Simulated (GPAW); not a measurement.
**GeS (Pnma): G0W0 on several meshes in GPAW**

Aim: the GW shift of GeS (Pnma) against the k mesh.

Method: PBE and many-body steps on it, plane waves, in GPAW 26.7.0.

Report form: the programs' logs are mostly left out.

### 1. Starting point

The structure is orthorhombic, space group Pnma (No. 62). Conventional cell: a = 10.481 Å, b = 3.646 Å, c = 4.299 Å, α = 90.00°, β = 90.00°, γ = 90.00°. Ge has 3 S at 2.44 to 2.45 Å nearest. S has 3 Ge at 2.44 to 2.45 Å nearest. Farther neighbours and most contacts between anions are not listed.

As a file:

```
Ge S
1.0
    10.48100    0.00000    0.00000
     0.00000    3.64600    0.00000
     0.00000    0.00000    4.29900
Ge S
4 4
Direct
  0.12210 0.25000 0.12770
  0.37790 0.75000 0.62770
  0.62210 0.25000 0.37230
  0.87790 0.75000 0.87230
  0.84950 0.25000 0.50230
  0.65050 0.75000 0.00230
  0.34950 0.25000 0.99770
  0.15050 0.75000 0.49770
```

The cell and positions come from the Crystallography Open Database and are kept as given unless a step says otherwise.

### 2. Empty states on the mesh, 2×4×4 mesh, 383 bands

This step: GPAW 26.7.0; DFT, PBE, plane waves, PAW.

The sums over transitions need many empty states on a uniform mesh; this step solves for them.

run.py reads:

```python
import json
import numpy as np
from gpaw.mpi import world
from gpaw import GPAW

calc = GPAW('gs.gpw').fixed_density(kpts={'size': (2, 4, 4), 'gamma': True},
    parallel={'domain': 1, 'band': 1},
    txt='nscf.txt')
calc.diagonalize_full_hamiltonian(nbands=383)
calc.write('full.gpw', mode='all')
res = {}
kpts = calc.get_ibz_k_points()
res['kpts'] = kpts
res['eigenvalues'] = [calc.get_eigenvalues(kpt=k) for k in range(len(kpts))]
res['n_electrons'] = calc.get_number_of_electrons()

if world.rank == 0:
    with open('result.json', 'w') as f:
        json.dump(res, f, default=lambda x: x.tolist())
```

Launch:

```console
$ mpirun -n 4 gpaw python run.py
```

It took 4.1 min on 4 MPI ranks of Arm Neoverse V1, shared host; peak memory 5.3 GiB; 16 min of CPU time.

This step gave:

```yaml
gap: 1.112 eV
k_of_the_valence_top: 0, 0, 0
k_of_the_conduction_bottom: 0, 0, 0
least_direct_gap: 1.112 eV
k_points_computed: 20
lowest_point_of_the_top_converged_band_above_the_valence_top: 87.1213 eV
```

On this mesh the gap is 1.112 eV.

### 3. 2×4×4

G0W0 replaces the xc potential by the self-energy, built once from these orbitals. Only a window of levels is corrected, while the sums run over the empty bands that the input names.

This step: G0W0 on PBE, plane waves, PAW.

run.py reads:

```python
import json
import numpy as np
from gpaw.mpi import world
from gpaw.response.g0w0 import G0W0

gw = G0W0('full.gpw',
    filename='gw',
    kpts=[0],
    bands=(18, 22),
    ecut=60,
    nbands=173,
    integrate_gamma='WS',
    ppa=True)
gw.calculate()
res = {mode: {k: v for k, v in r.items() if k != 'sigma_eskwn'}
       for mode, r in gw.all_results.items()}

if world.rank == 0:
    with open('result.json', 'w') as f:
        json.dump(res, f, default=lambda x: x.tolist())
```

Launch:

```console
$ mpirun -n 4 gpaw python run.py
```

Wall time 3.7 min (4 MPI ranks); peak memory 1.5 GiB; 15 min of CPU time.

This step gave:

- G0W0 gap on the points computed: 1.419 eV
- least direct G0W0 gap on the computed points: 1.419 eV
- Z at the valence top: 0.7751
- Z at the conduction bottom: 0.7945
- starting gap on the mesh: 1.112 eV
- k of the valence top: 0, 0, 0
- k of the conduction bottom: 0, 0, 0

The gap on the mesh goes from 1.11 eV to 1.42 eV, a correction of +0.31 eV.

### 4. Empty states on the mesh, 1×4×2 mesh, 183 bands

This step: DFT, PBE, plane waves, PAW.

run.py reads:

```python
import json
import numpy as np
from gpaw.mpi import world
from gpaw import GPAW

calc = GPAW('gs.gpw').fixed_density(kpts={'size': (1, 4, 2), 'gamma': True},
    nbands=213,
    convergence={'bands': 183},
    txt='nscf.txt')
calc.write('full.gpw', mode='all')
res = {}
kpts = calc.get_ibz_k_points()
res['kpts'] = kpts
res['eigenvalues'] = [calc.get_eigenvalues(kpt=k) for k in range(len(kpts))]
res['n_electrons'] = calc.get_number_of_electrons()

if world.rank == 0:
    with open('result.json', 'w') as f:
        json.dump(res, f, default=lambda x: x.tolist())
```

Launch:

```console
$ mpirun -n 4 gpaw python run.py
```

The job ended after 48 s (4 MPI ranks; peak memory 0.84 GiB).

This step gave:

| Item | Value |
| --- | --- |
| gap | 1.112 eV |
| k of the valence top | 0, 0, 0 |
| k of the conduction bottom | 0, 0, 0 |
| least direct gap | 1.112 eV |
| k points computed | 6 |
| lowest point of the top converged band, above the valence top | 47.36 eV |

On this mesh the gap is 1.112 eV.

### 5. 1×4×2

This step: G0W0 on PBE, plane waves, PAW.

run.py reads:

```python
import json
import numpy as np
from gpaw.mpi import world
from gpaw.response.g0w0 import G0W0

gw = G0W0('full.gpw',
    filename='gw',
    kpts=[0],
    bands=(18, 22),
    ecut=60,
    nbands=173,
    integrate_gamma='WS',
    ppa=True)
gw.calculate()
res = {mode: {k: v for k, v in r.items() if k != 'sigma_eskwn'}
       for mode, r in gw.all_results.items()}

if world.rank == 0:
    with open('result.json', 'w') as f:
        json.dump(res, f, default=lambda x: x.tolist())
```

Launch:

```console
$ mpirun -n 4 gpaw python run.py
```

The job ended after 27 s (4 MPI ranks; peak memory 1.3 GiB).

This step gave:

| Quantity | Value |
| --- | --- |
| G0W0 gap on the points computed | 1.451 eV |
| least direct G0W0 gap on the computed points | 1.451 eV |
| Z at the valence top | 0.7737 |
| Z at the conduction bottom | 0.7905 |
| starting gap on the mesh | 1.112 eV |
| k of the valence top | 0, 0, 0 |
| k of the conduction bottom | 0, 0, 0 |

Against G0W0 in GPAW (2×4×4 mesh, 173 bands, screening to 60 eV, Godby-Needs plasmon pole), the gap moves by +0.032 eV.

### 6. The runs together

Times are wall times on 4 MPI ranks of Arm Neoverse V1, shared host, good to a factor of about two.

| run | mesh | bands | screening cutoff (eV) | DFT gap (eV) | gap on the mesh (eV) | direct (eV) | time |
| --- | --- | --- | --- | --- | --- | --- | --- |
| 2×4×4 | 2×4×4 | 173 | 60 | 1.112 | 1.419 | 1.419 | 3.7 min |
| 1×4×2 | 1×4×2 | 173 | 60 | 1.112 | 1.451 | 1.451 | 27 s |

### 7. What came out

```json
{
 "2×4×4": "1.419 eV",
 "1×4×2": "1.451 eV",
 "known limits": "not at the basis limit; no spin-orbit coupling; coarse k mesh"
}
```

1×4×2: +0.032 eV against 2×4×4. Bands and cutoff are finite, so the gap is not at the basis limit. The miss can reach some tenths of an eV and take either sign; the mesh is an error of its own. These stock PAW sets were not made for GW; the filled d or f shell of Ge lies in the frozen core, which bears on start and correction. In the G0W0 runs levels were corrected at 1 k point alone, so a gap called «on the mesh» is the least over those, and an edge elsewhere would be missed. The 2×4×4 mesh is coarse for this cell, which bears on the long-range parts of exchange and screening. Mesh or cutoff lie under what a gap needs, so these runs test behaviour and cost; their gaps are not to be quoted. The many-body steps are scalar-relativistic: spin-orbit coupling is not in them.

[Paths, hosts, dates, memory and timing lines, banners, echoed tables and standing remarks are left out of the program output.]

[Logs are printed without paths, hosts, clocks, repeated set-up lines and the standing remarks that a program may print on its own settings, such as how far it seeks lower states.]

[Runs of the session that timed out or met a known fault of the program may be left out.]

[Hosts, paths, dates, database ids (printed as entryN), source tags and the programs' standing remarks are cut or masked in the printed files.]
